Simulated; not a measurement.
## C_Si in SiO2 (P3_121), charge +1

Aim: the structure, spin and electronic states of C_Si in SiO2 (P3_121) with charge +1. The model is a cell of 72 host atoms with 1 Si taken out and 1 C put in.

Calculated with an electronic-structure code; plane-wave PAW DFT, r2SCAN; relaxation and single points of a defect supercell at fixed charge in a uniform background.

## Step 1: Starting point

The cell holds 72 atoms: 23 Si, 48 O and 1 C. Cell: a = 9.842 Å, b = 9.842 Å, c = 10.833 Å, α = 90.0°, β = 90.0°, γ = 120.0°. It derives from SiO2 (space group P3_121). Nearest the centre at fractional (0.266, 0.266, 0.500): C10 at 0.00 Å, O9 at 1.61 Å, O14 at 1.61 Å, O16 at 1.62 Å, O4 at 1.62 Å, Si30 at 3.06 Å, Si38 at 3.06 Å, Si12 at 3.06 Å. The cell carries charge +1.

As a file:

```xyz
72
Lattice="9.8422 0.0000 0.0000 -4.9211 8.5236 0.0000 0.0000 0.0000 10.8331" Properties=species:S:1:pos:R:3 pbc="T T T"
Si    1.3066    2.2631    0.0000
Si   -1.1539    1.9987    3.6110
Si    2.3079    0.0000    1.8055
O     0.3072    1.7610    4.2497
O     0.7818    3.6474    0.6387
O    -1.0891    3.1152    2.4442
O     1.3715    1.1466    1.1668
O     3.2424    0.6144    2.9723
O     2.7678    2.5008    4.7778
C     1.3066    2.2631    5.4165
Si   -1.1539    1.9987    9.0276
Si    2.3079    0.0000    7.2220
O     0.3072    1.7610    9.6663
O     0.7818    3.6474    6.0552
O    -1.0891    3.1152    7.8608
O     1.3715    1.1466    6.5833
O     3.2424    0.6144    8.3889
O     2.7678    2.5008   10.1944
Si   -1.1539    6.5249    0.0000
Si   -3.6145    6.2605    3.6110
Si   -0.1527    4.2618    1.8055
O    -2.1533    6.0228    4.2497
O    -1.6787    7.9092    0.6387
O    -3.5496    7.3770    2.4442
O    -1.0891    5.4084    1.1668
O     0.7818    4.8762    2.9723
O     0.3072    6.7626    4.7778
Si   -1.1539    6.5249    5.4165
Si   -3.6145    6.2605    9.0276
Si   -0.1527    4.2618    7.2220
O    -2.1533    6.0228    9.6663
O    -1.6787    7.9092    6.0552
O    -3.5496    7.3770    7.8608
O    -1.0891    5.4084    6.5833
O     0.7818    4.8762    8.3889
O     0.3072    6.7626   10.1944
Si    6.2277    2.2631    0.0000
Si    3.7672    1.9987    3.6110
Si    7.2290    0.0000    1.8055
O     5.2283    1.7610    4.2497
O     5.7029    3.6474    0.6387
O     3.8320    3.1152    2.4442
O     6.2926    1.1466    1.1668
O     8.1635    0.6144    2.9723
O     7.6889    2.5008    4.7778
Si    6.2277    2.2631    5.4165
Si    3.7672    1.9987    9.0276
Si    7.2290    0.0000    7.2220
O     5.2283    1.7610    9.6663
O     5.7029    3.6474    6.0552
O     3.8320    3.1152    7.8608
O     6.2926    1.1466    6.5833
O     8.1635    0.6144    8.3889
O     7.6889    2.5008   10.1944
Si    3.7672    6.5249    0.0000
Si    1.3066    6.2605    3.6110
Si    4.7684    4.2618    1.8055
O     2.7678    6.0228    4.2497
O     3.2424    7.9092    0.6387
O     1.3715    7.3770    2.4442
O     3.8320    5.4084    1.1668
O     5.7029    4.8762    2.9723
O     5.2283    6.7626    4.7778
Si    3.7672    6.5249    5.4165
Si    1.3066    6.2605    9.0276
Si    4.7684    4.2618    7.2220
O     2.7678    6.0228    9.6663
O     3.2424    7.9092    6.0552
O     1.3715    7.3770    7.8608
O     3.8320    5.4084    6.5833
O     5.7029    4.8762    8.3889
O     5.2283    6.7626   10.1944
```

Known beforehand: the electronic dielectric constant, (2.49, 2.49, 2.52), and the static one, (4.64, 4.64, 4.86), computed on the host (DFPT, PBEsol, on the r2SCAN cell), and a cell off the functional's own equilibrium shifts the ionic part.

The cell's shortest repeat is 9.8 Å.

Spin is on, and the cell's moment is fixed at 1 μB.

## Step 2: Relaxation, r2SCAN

Random displacements of about 0.05 Å break the site symmetry at the start, so that the relaxation can reach a distorted minimum if there is one. Forces are taken at one point at (¼, ¼, ¼). The cell holds 1 electron fewer than the neutral one, with a uniform background that keeps it neutral on the whole. The electron count is odd, so at least one spin is unpaired; this run locks the moment at 1 μB.

The input, qp1_M1.relax/input.yaml:

```yaml
crystal:
  lattice:
    - [4.92110207, 0.0, 0.0]
    - [-2.46055103, 4.2617994, 0.0]
    - [0.0, 0.0, 5.41653476]
  atoms:
    - { symbol: Si, position: [0.53102872, 0.53102872, 0.0] }
    - { symbol: Si, position: [0.0, 0.46897128, 0.66666667] }
    - { symbol: Si, position: [0.46897128, 0.0, 0.33333333] }
    - { symbol: O, position: [0.26903805, 0.413213, 0.78458424] }
    - { symbol: O, position: [0.586787, 0.85582505, 0.11791757] }
    - { symbol: O, position: [0.14417495, 0.73096195, 0.4512509] }
    - { symbol: O, position: [0.413213, 0.26903805, 0.21541576] }
    - { symbol: O, position: [0.73096195, 0.14417495, 0.5487491] }
    - { symbol: O, position: [0.85582505, 0.586787, 0.88208243] }
  supercell: [2, 2, 2]
  defects: [{ substitution: { at: 9, symbol: C } }]
total_charge: 1
basis:
  ecutwfc: 500
  xc_grid: 2
hamiltonian:
  xc: r2scan
  pseudopotentials: { kind: paw, paw: { folder: soft_1 } }
kpoints:
  mp_grid: { grid: [1, 1, 1], shift: [0.25, 0.25, 0.25] }
magnetization:
  spin_polarized: true
  initial_magnetization: 1
  spin_locking: { lock_magnetization: hard }
scf:
  occupations: { method: fixed }
  max_iter: 100
output:
  forces: true
  charged_corrections: { epsilon: [2.49, 2.49, 2.52], static_epsilon: [4.64, 4.64, 4.86] }
relax:
  f_tol: 0.02
  max_steps: 80
  random_displacement: { amplitude: 0.05, seed: 7419 }
checkpoint:
  write: "../qp1_M1.relax.run"
  compress: false
  write_wavefunctions: true
  write_every: 100000
```

The run is started by

```console
$ dft run input.yaml --threads 4 --pin off --max-ram 7536MiB --backend cpu --events-out ev --progress --plain --runs-dir out
```

Numbers of over 12 decimals in the logs are rounded to 6 here.

What it wrote:

```text
[... repeated set-up lines and file paths are left out, and long positions are rounded to six places ...]
Warning: This run holds its total moment fixed (magnetization.spin_locking.lock_magnetization: hard) and mixes its density by anderson or broyden (scf.mixing.algorithm, typed or taken by auto). [...]
Engine: dft, aarch64-unknown-linux-gnu
Pseudopotentials: kind: paw
Pseudopotential: Si, paw, valence charge 4, recommended cutoff 500 eV (meta_gga), soft_1/Si.paw
Pseudopotential: O, paw, valence charge 6, recommended cutoff 500 eV (meta_gga), soft_1/O.paw
Pseudopotential: C, paw, valence charge 4, recommended cutoff 500 eV (meta_gga), soft_1/C.paw
Functional definition: r2SCAN
  parameter k0 = 0.174
  parameter k1 = 0.065
  parameter a1 = 4.9479
  exchange = r2scan_x(k0 = k0, k1 = k1, a1 = a1)
  correlation = r2scan_c
Crystal: 72 atoms, lattice volume = 908.797 Å³
Basis set: ecut = 500 eV, 23025 PW (Γ), exchange–correlation on 144×144×160 points (8 copies of the dense FFT grid, shifted against one another)
Bands: 264, of which v1, the nominal top of the filled ones, is band 192 counted from 1 (191 counted from 0)
Symmetry: 1 space group operations
k-points: 1
Non-local potential: Si, projectors of the file, l = 0: 2, l = 1: 2, l = 2: 1
Non-local potential: O, projectors of the file, l = 0: 2, l = 1: 2, l = 2: 1
Non-local potential: C, projectors of the file, l = 0: 2, l = 1: 2, l = 2: 1
PAW form: soft (Blöchl's): semilocal exchange-correlation on the pseudo side does not see the compensation charge
PAW frozen core: Si, regenerated for the run's functional (the file was generated under x = pbe(κ = 0.804, μ = 0.219515), c = pbe(β = 0.066725))
PAW frozen core: O, regenerated for the run's functional (the file was generated under x = pbe(κ = 0.804, μ = 0.219515), c = pbe(β = 0.066725))
PAW frozen core: C, regenerated for the run's functional (the file was generated under x = pbe(κ = 0.804, μ = 0.219515), c = pbe(β = 0.066725))
PAW one-centre angular grid: Si, 302 points (default); XC on 160 Gauss nodes
PAW one-centre angular grid: O, 302 points (default); XC on 160 Gauss nodes
PAW one-centre angular grid: C, 302 points (default); XC on 219 of its mesh's 2255 points in the sphere
Initial density: superposition of atomic densities (chi_scale 0.1, normalization cell, long waves kept (reshape's long-wave potential 0.20 eV rms))
Starting moments: Σ|m| = 1 μB on 72 of 72 sites
Initial wavefunctions: pseudopotential atomic-orbital guess
Functional: x = r2scan, c = r2scan; τ floored in thin density (d = 2e-4 eV/Å³)
SCF iter   1: F=—  HF=-42357.922219 eV  |F-HF|=—  |Δ(HF+E_count)|=         —  Δρ=6.86e-2 (↑6.79e-2 ↓6.86e-2)  dr2=1.58e2  dr2_τ=4.19e0  dr2_m=3.18e-1  M=1.000 μB ∫|m|=1.049 μB  β_m=1.20  ethr=3.10e-3  ⟨swp⟩=7.0  Hψ=1750  notcnv=0  defer=138
preconditioner: auto → Resta (q_TF=auto, 2.362 Å⁻¹)  ε∞=2.6  [insulator: Δε(μ)=0.144 eV  Ē_g=19.101 eV  n_scr=212 (ndim 8)  ℏωp=24.1 eV  f_vac=0.007  ε∞_Penn≈2.6]
spin=Collinear: Resta preconditioning applied to the charge; magnetization (m = ρ↑ − ρ↓) channel mixes plain (no charge-response kernel on spin).
SCF iter   2: F=—  HF=-42325.656183 eV  |F-HF|=—  |Δ(HF+E_count)|=    3.23e1  Δρ=3.29e-2 (↑3.29e-2 ↓3.28e-2)  dr2=3.85e1  dr2_τ=4.58e-1  dr2_m=5.37e-2  M=1.000 μB ∫|m|=1.152 μB  β_m=1.20  ethr=3.10e-3  ⟨swp⟩=3.0  Hψ=949  notcnv=0  defer=138  κ⁻¹=1.0e0(r=1)
SCF iter   3: F=—  HF=-42322.872713 eV  |F-HF|=—  |Δ(HF+E_count)|=    2.78e0  Δρ=2.18e-2 (↑1.68e-2 ↓2.18e-2)  dr2=6.73e0  dr2_τ=1.46e-1  dr2_m=4.10e-1  M=1.000 μB ∫|m|=1.311 μB  β_m=1.20  ethr=3.10e-3  ⟨swp⟩=3.0  Hψ=911  notcnv=0  defer=141  κ⁻¹=9.2e-2(r=2)
SCF iter   4: F=—  HF=-42323.122410 eV  |F-HF|=—  |Δ(HF+E_count)|=   2.50e-1  Δρ=1.45e-2 (↑1.32e-2 ↓1.45e-2)  dr2=3.51e0  dr2_τ=7.03e-2  dr2_m=1.05e-1  M=1.000 μB ∫|m|=1.222 μB  β_m=1.20  ethr=1.76e-3  ⟨swp⟩=2.0  Hψ=396  notcnv=0  defer=141  κ⁻¹=3.0e-2(r=3)
SCF iter   5: F=—  HF=-42323.341810 eV  |F-HF|=—  |Δ(HF+E_count)|=   2.19e-1  Δρ=1.04e-2 (↑8.73e-3 ↓1.04e-2)  dr2=1.59e0  dr2_τ=3.92e-2  dr2_m=1.10e-1  M=1.000 μB ∫|m|=1.216 μB  β_m=1.20  ethr=9.16e-4  ⟨swp⟩=3.0  Hψ=474  notcnv=0  defer=141  κ⁻¹=2.6e-2(r=4)
SCF iter   6: F=—  HF=-42323.514937 eV  |F-HF|=—  |Δ(HF+E_count)|=   1.73e-1  Δρ=6.11e-3 (↑5.13e-3 ↓6.11e-3)  dr2=6.38e-1  dr2_τ=1.42e-2  dr2_m=3.27e-2  M=1.000 μB ∫|m|=1.214 μB  β_m=1.20  ethr=4.16e-4  ⟨swp⟩=3.0  Hψ=659  notcnv=0  defer=141  κ⁻¹=8.0e-3(r=5)
SCF iter   7: F=—  HF=-42323.604957 eV  |F-HF|=—  |Δ(HF+E_count)|=   9.00e-2  Δρ=4.33e-3 (↑2.40e-3 ↓4.33e-3)  dr2=2.42e-1  dr2_τ=6.34e-3  dr2_m=3.51e-2  M=1.000 μB ∫|m|=1.205 μB  β_m=1.20  ethr=1.66e-4  ⟨swp⟩=2.0  Hψ=541  notcnv=0  defer=141  κ⁻¹=3.9e-3(r=6)
SCF iter   8: F=—  HF=-42323.636025 eV  |F-HF|=—  |Δ(HF+E_count)|=   3.11e-2  Δρ=2.76e-3 (↑1.07e-3 ↓2.76e-3)  dr2=1.11e-1  dr2_τ=2.00e-3  dr2_m=1.26e-2  M=1.000 μB ∫|m|=1.183 μB  β_m=1.20  ethr=6.32e-5  ⟨swp⟩=3.5  Hψ=703  notcnv=0  defer=141  κ⁻¹=4.9e-4(r=7)
SCF iter   9: F=—  HF=-42323.639795 eV  |F-HF|=—  |Δ(HF+E_count)|=   3.77e-3  Δρ=1.35e-3 (↑6.96e-4 ↓1.35e-3)  dr2=2.47e-2  dr2_τ=6.83e-4  dr2_m=4.04e-3  M=1.000 μB ∫|m|=1.177 μB  β_m=1.20  ethr=2.89e-5  ⟨swp⟩=3.0  Hψ=553  notcnv=0  defer=141  κ⁻¹=3.3e-4(r=8)
SCF iter  10: F=—  HF=-42323.643730 eV  |F-HF|=—  |Δ(HF+E_count)|=   3.93e-3  Δρ=1.00e-3 (↑4.85e-4 ↓1.00e-3)  dr2=1.75e-2  dr2_τ=3.27e-4  dr2_m=1.75e-3  M=1.000 μB ∫|m|=1.178 μB  β_m=1.20  ethr=6.46e-6  ⟨swp⟩=2.0  Hψ=620  notcnv=0  defer=141  κ⁻¹=1.7e-4(r=8)
SCF iter  11: F=—  HF=-42323.645519 eV  |F-HF|=—  |Δ(HF+E_count)|=   1.79e-3  Δρ=6.83e-4 (↑3.39e-4 ↓6.83e-4)  dr2=7.66e-3  dr2_τ=1.42e-4  dr2_m=8.19e-4  M=1.000 μB ∫|m|=1.175 μB  β_m=1.20  ethr=4.56e-6  ⟨swp⟩=2.0  Hψ=543  notcnv=0  defer=141  κ⁻¹=1.1e-3(r=8)
SCF iter  12: F=—  HF=-42323.647156 eV  |F-HF|=—  |Δ(HF+E_count)|=   1.64e-3  Δρ=7.00e-4 (↑2.63e-4 ↓7.00e-4)  dr2=6.83e-3  dr2_τ=1.28e-4  dr2_m=8.39e-4  M=1.000 μB ∫|m|=1.174 μB  β_m=1.20  ethr=2.00e-6  ⟨swp⟩=1.5  Hψ=462  notcnv=0  defer=140  κ⁻¹=4.2e-4(r=8)
SCF iter  13: F=—  HF=-42323.647855 eV  |F-HF|=—  |Δ(HF+E_count)|=   7.00e-4  Δρ=3.99e-4 (↑1.51e-4 ↓3.99e-4)  dr2=2.58e-3  dr2_τ=4.41e-5  dr2_m=3.02e-4  M=1.000 μB ∫|m|=1.173 μB  β_m=1.20  ethr=1.78e-6  ⟨swp⟩=2.0  Hψ=395  notcnv=0  defer=141  κ⁻¹=6.2e-4(r=8)
SCF iter  14: F=—  HF=-42323.648129 eV  |F-HF|=—  |Δ(HF+E_count)|=   2.73e-4  Δρ=1.97e-4 (↑7.97e-5 ↓1.97e-4)  dr2=5.22e-4  dr2_τ=1.15e-5  dr2_m=7.79e-5  M=1.000 μB ∫|m|=1.173 μB  β_m=1.20  ethr=6.75e-7  ⟨swp⟩=1.5  Hψ=547  notcnv=0  defer=141  κ⁻¹=2.8e-4(r=8)
[...]
SCF iter   7: F=—  HF=-42329.843311 eV  |F-HF|=—  |Δ(HF+E_count)|=   7.53e-4  Δρ=1.55e-5 (↑1.53e-5 ↓1.55e-5)  dr2=3.60e-6  dr2_τ=9.42e-8  dr2_m=1.09e-7  M=1.000 μB ∫|m|=1.178 μB  β_m=1.20  ethr=5.71e-9  ⟨swp⟩=2.0  Hψ=455  notcnv=0  defer=132  κ⁻¹=7.4e-4(r=6)
SCF iter   8: F=—  HF=-42329.843313 eV  |F-HF|=—  |Δ(HF+E_count)|=   1.29e-6  Δρ=9.43e-6 (↑7.61e-6 ↓9.43e-6)  dr2=1.60e-6  dr2_τ=3.02e-8  dr2_m=6.10e-8  M=1.000 μB ∫|m|=1.178 μB  β_m=1.20  ethr=9.41e-10  ⟨swp⟩=2.0  Hψ=579  notcnv=0  defer=132  κ⁻¹=1.4e-4(r=7)
SCF iter   9: F=—  HF=-42329.843313 eV  |F-HF|=—  |Δ(HF+E_count)|=   3.96e-7  Δρ=6.82e-6 (↑3.09e-6 ↓6.82e-6)  dr2=7.76e-7  dr2_τ=1.86e-8  dr2_m=8.11e-8  M=1.000 μB ∫|m|=1.178 μB  β_m=1.20  ethr=4.19e-10  ⟨swp⟩=2.0  Hψ=765  notcnv=0  defer=132  κ⁻¹=8.5e-5(r=8)
SCF iter  10: F=—  HF=-42329.843313 eV  |F-HF|=—  |Δ(HF+E_count)|=   1.13e-7  Δρ=1.89e-6 (↑1.53e-6 ↓1.89e-6)  dr2=6.93e-8  dr2_τ=1.54e-9  dr2_m=2.42e-9  M=1.000 μB ∫|m|=1.178 μB  β_m=1.20  ethr=2.61e-11  ⟨swp⟩=3.0  Hψ=1584  notcnv=0  κ⁻¹=4.5e-5(r=8)
SCF iter  11: F=—  HF=-42329.843313 eV  |F-HF|=—  |Δ(HF+E_count)|=   4.00e-8  Δρ=1.21e-6 (↑9.57e-7 ↓1.21e-6)  dr2=2.65e-8  dr2_τ=6.26e-10  dr2_m=1.10e-9  M=1.000 μB ∫|m|=1.178 μB  β_m=1.20  ethr=1.81e-11  ⟨swp⟩=3.0  Hψ=1254  notcnv=0  κ⁻¹=1.3e-5(r=8)
SCF iter  12: F=-42329.843313 eV  HF=-42329.843313 eV  |F-HF|=6.29e-9  |Δ(HF+E_count)|=   1.43e-8  Δρ=7.34e-7 (↑6.21e-7 ↓7.34e-7)  dr2=1.02e-8  dr2_τ=2.14e-10  dr2_m=2.86e-10  M=1.000 μB ∫|m|=1.178 μB  ethr=6.92e-12  ⟨swp⟩=2.0  Hψ=919  notcnv=0
SCF 8 converged in 12 iterations: F = -42329.843313 eV  dr2 = 1.02e-8
relax step   8: F+E_penalty+E_count = -42329.84331308 eV  Δ(F+E_penalty+E_count) = -1.643e-4 eV  max|allowed force component| = 1.708e-2 eV/Å  Δτ_max = 0.0050 Å  (12 SCF iters, accepted)
NSCF: frozen V_eff on 1 k-points
the band table was solved once a step of the walk had ended and its energy, with any forces and stress, was formed, with the checks that follow a solve (2815 applications of the Hamiltonian). They found nothing against the state; [...]
iter 1 solved again at ethr=2.64e-12 eV; its pass at ethr=3.10e-3 eV (dr2=1.01e-8 eV) is discarded
SCF iter   1: F=—  HF=-42329.843313 eV  |F-HF|=—  |Δ(HF+E_count)|=         —  Δρ=7.34e-7 (↑6.22e-7 ↓7.34e-7)  dr2=1.02e-8  dr2_τ=2.15e-10  dr2_m=2.83e-10  M=1.000 μB ∫|m|=1.178 μB  β_m=1.20  ethr=2.64e-12  ⟨swp⟩=2.0  Hψ=1850  notcnv=0
SCF iter   2: F=—  HF=-42329.843313 eV  |F-HF|=—  |Δ(HF+E_count)|=   3.37e-9  Δρ=5.90e-7 (↑4.68e-7 ↓5.90e-7)  dr2=5.74e-9  dr2_τ=1.51e-10  dr2_m=4.90e-10  M=1.000 μB ∫|m|=1.178 μB  β_m=1.20  ethr=2.64e-12  ⟨swp⟩=2.0  Hψ=919  notcnv=0  κ⁻¹=1.0e0(r=1)
SCF iter   3: F=-42329.843313 eV  HF=-42329.843313 eV  |F-HF|=3.46e-9  |Δ(HF+E_count)|=   1.83e-9  Δρ=3.77e-7 (↑3.68e-7 ↓3.77e-7)  dr2=3.55e-9  dr2_τ=6.47e-11  dr2_m=1.21e-11  M=1.000 μB ∫|m|=1.178 μB  ethr=1.50e-12  ⟨swp⟩=2.0  Hψ=903  notcnv=0
SCF 9 converged in 3 iterations: F = -42329.843313 eV  dr2 = 3.55e-9
NSCF: frozen V_eff on 1 k-points
the band table was solved once a step of the walk had ended and its energy, with any forces and stress, was formed, with the checks that follow a solve (1860 applications of the Hamiltonian). They found nothing against the state; [...]
SCF converged after 3 iterations
Stability not checked: this state was not tested for a lower state beside it, because the mixer in use, unlike msr1, does not test its closes by its own steps (another_mixer; see scf.mixing.algorithm and scf.lower_state_search)
Magnetization: 1.0000 μB (192.0000 up, 191.0000 down)
Absolute magnetization: 1.1776 μB (∫|ρ↑−ρ↓|, with the PAW one-centre terms)
Spin contamination: 0.0012 ħ² per cell (⟨S²⟩ above its minimum at these occupations)
Per-site moments (μB) at R_I (Å): [(-0.00048519, 0.663337), (-0.00122738, 0.662475), (-0.000305473, 0.664699), [... 69 left out ...]
Free energy (F): -42329.843313 eV
Harris-Foulkes:  -42329.843313 eV  (|F-HF|=3.46e-9)
Internal energy: -42329.843313 eV  (E = F + TS)
E sigma→0 (E₀):  -42329.843313 eV
Fermi energy:    1.909217 (↑ 1.877955, ↓ 1.909217) eV
--- Per-component energies (eV) ---
  E_band       = -2020.918056
  E_kinetic    = 9412.595876
  E_local      = -23887.841952  (includes V_loc(G=0)·N_el)
  E_nonlocal   = 2988.565595
  E_hartree    = 8778.890894
  E_xc         = -4696.478133
  E_vxc        = -6210.303883  (∫ρ·V_xc dr)
  E_paw        = -19983.570538  (= ΣΔE_a)
  E_vpaw       = -2271.468582  (= ΣTr[D̂ρ^β])
  E_aug_tail   = 0.013492  (compensation charges beyond the density's cutoff)
  E_vtau       = 389.739467  (kinetic-family band-sum trace: ∫τ·v_τ [+ j·A + Jᵃ·Aᵃ] dr)
  E_ewald      = -14938.702639
  E_core_change = -3.315909  (= ΣΔE_core)
  E_smearing   = -0.000000  (= −TS)
  E_closure    = -0.000000  (closes the sum)
  E_deformation_potential = 11.708434  (in the stress; not in F)
  Σ components = -42329.843313   (vs F -42329.843313, Δ=0.00e0)
--- Forces (eV/Å), atoms counted from 1 ---
  atom   1  Si     0.00554269    -0.00075953     0.00006083
  atom   2  Si    -0.00520496     0.00301248    -0.00863531
  [... 1 atom left out ...]
  atom   4  O      0.01553175    -0.00300013     0.00528491
  [... 4 atoms left out ...]
  atom   9  O      0.00673859     0.00010016    -0.00616721
  atom  10  C      0.00408331    -0.00906225    -0.00359944
  [... 1 atom left out ...]
  atom  12  Si     0.00228107    -0.00585642     0.00169911
  [... 1 atom left out ...]
  atom  14  O      0.00184762    -0.00263008     0.00732364
  [... 1 atom left out ...]
  atom  16  O     -0.00532557     0.00642958    -0.00653670
  [... 13 atoms left out ...]
  atom  30  Si    -0.00062770     0.01687702    -0.00794429
  [... 1 atom left out ...]
  atom  32  O     -0.00171721     0.00379530     0.00336151
  [... 5 atoms left out ...]
  atom  38  Si    -0.00606226    -0.00243234     0.00245696
  [... 34 atoms left out ...]
  max |Σ_I F_I| component: 1.29e-3 eV/Å
--- Charged-cell corrections in eV (Makov–Payne, q = +1.000 e, ε = [4.640, 4.640, 4.860]) ---
  F (periodic)     = -42329.843313  (uncorrected; the corrections below are reported, never added to it)
  E_corr1          = +0.447975  (monopole, q²α_M/2ε̄L, of the cell on which ε is isotropic)
  F Makov-Payne    = -42329.395339  (F + E_corr1; no measured alignment; for a localised charge, not one spread in a band: unchecked)
  no potential alignment in this run, which stands beside a crystal: run the host's input off dft write-host-input, and read the two finished runs by dft place-levels (neither reads a slab, a wire or a sheet, whose cell leaves a vacuum)
--- Band table (eV) ---
  k-point 0 ↑: bands = ["-20.9694", "-18.2570", "-18.2149", "-18.1365", [... 256 left out ...] "14.7584", "14.8420", "14.8718", "14.9644"]
  k-point 0 ↓: bands = ["-20.8632", "-18.2266", "-18.1617", "-18.1005", [... 256 left out ...] "14.7681", "14.8509", "14.8797", "14.9732"]
--- Relaxed structure (8 steps of the walk, 8 accepted, 0 SCFs on fresh bases) ---
  F+E_penalty+E_count = -42329.84331308 eV   max|allowed force component| = 1.708e-2 eV/Å
  atoms:
    - { symbol: Si, position: [0.258890, 0.259344, 0.000136] }
    - { symbol: Si, position: [0.009074, 0.234049, 0.343747] }
    [... 1 atom left out ...]
    - { symbol: O, position: [0.145446, 0.203079, 0.406994] }
    [... 4 atoms left out ...]
    - { symbol: O, position: [0.399962, 0.282956, 0.453886] }
    - { symbol: C, position: [0.258936, 0.258628, 0.499947] }
    [... 1 atom left out ...]
    - { symbol: Si, position: [0.234042, 0.008951, 0.657067] }
    [... 1 atom left out ...]
    - { symbol: O, position: [0.283508, 0.400138, 0.545257] }
    [... 1 atom left out ...]
    - { symbol: O, position: [0.204397, 0.146180, 0.593727] }
    [... 13 atoms left out ...]
    - { symbol: Si, position: [0.235313, 0.482214, 0.657525] }
    [... 1 atom left out ...]
    - { symbol: O, position: [0.277719, 0.916238, 0.557197] }
    [... 5 atoms left out ...]
    - { symbol: Si, position: [0.483147, 0.235027, 0.342179] }
    [... 34 atoms left out ...]
```

Elapsed: 6.4 min, on 4 threads of Arm Neoverse V2, shared host; peak memory 3.6 GiB.

Step by step:

```csv
step,energy less that of the first step (eV),largest force component (eV/Å)
1,0.0000,4.7015
2,-3.9908,2.8473
3,-6.0347,0.4918
4,-6.1069,0.6071
5,-6.1896,0.1531
6,-6.1936,0.0637
7,-6.1949,0.0353
8,-6.1951,0.0171
```

The atoms that moved most (Å, from the sites as typed, ahead of the random displacement, the mean shift of all atoms taken out):

```csv
atom,dx,dy,dz,length
O14,0.039,-0.240,-0.150,0.285
O9,-0.224,-0.092,0.138,0.279
O6,0.142,0.072,0.207,0.262
O17,-0.008,0.146,-0.195,0.244
O34,0.154,-0.126,-0.131,0.238
O40,-0.178,0.068,0.132,0.232
O44,0.226,0.025,-0.036,0.230
O35,0.130,-0.131,-0.136,0.229
```

The largest force component ends at 0.0171 eV/Å, within the tolerance of 0.02 eV/Å. The energy fell by 6.20 eV, counted from the randomly displaced start.

Neighbours of C10 at the end:

```csv
atom,distance (Å)
O9,1.379
O14,1.379
O4,1.396
O16,1.397
Si30,2.885
Si38,2.891
Si2,2.894
Si12,2.897
```

(Part 1 of 2 ends here.)

[Logs are printed without paths, hosts, clocks, repeated set-up lines and the standing remarks that a program may print on its own settings, such as how far it seeks lower states.]

[Hosts, paths, dates, database ids (printed as entryN), source tags and the programs' standing remarks are cut or masked in the printed files.]

[A defect's name tells the site on which it was built; relaxed atoms can leave that site.]

[For some hosts the program warned that the k-mesh of the response run may be too coarse for force constants and the static dielectric constant; such warnings are not shown here.]
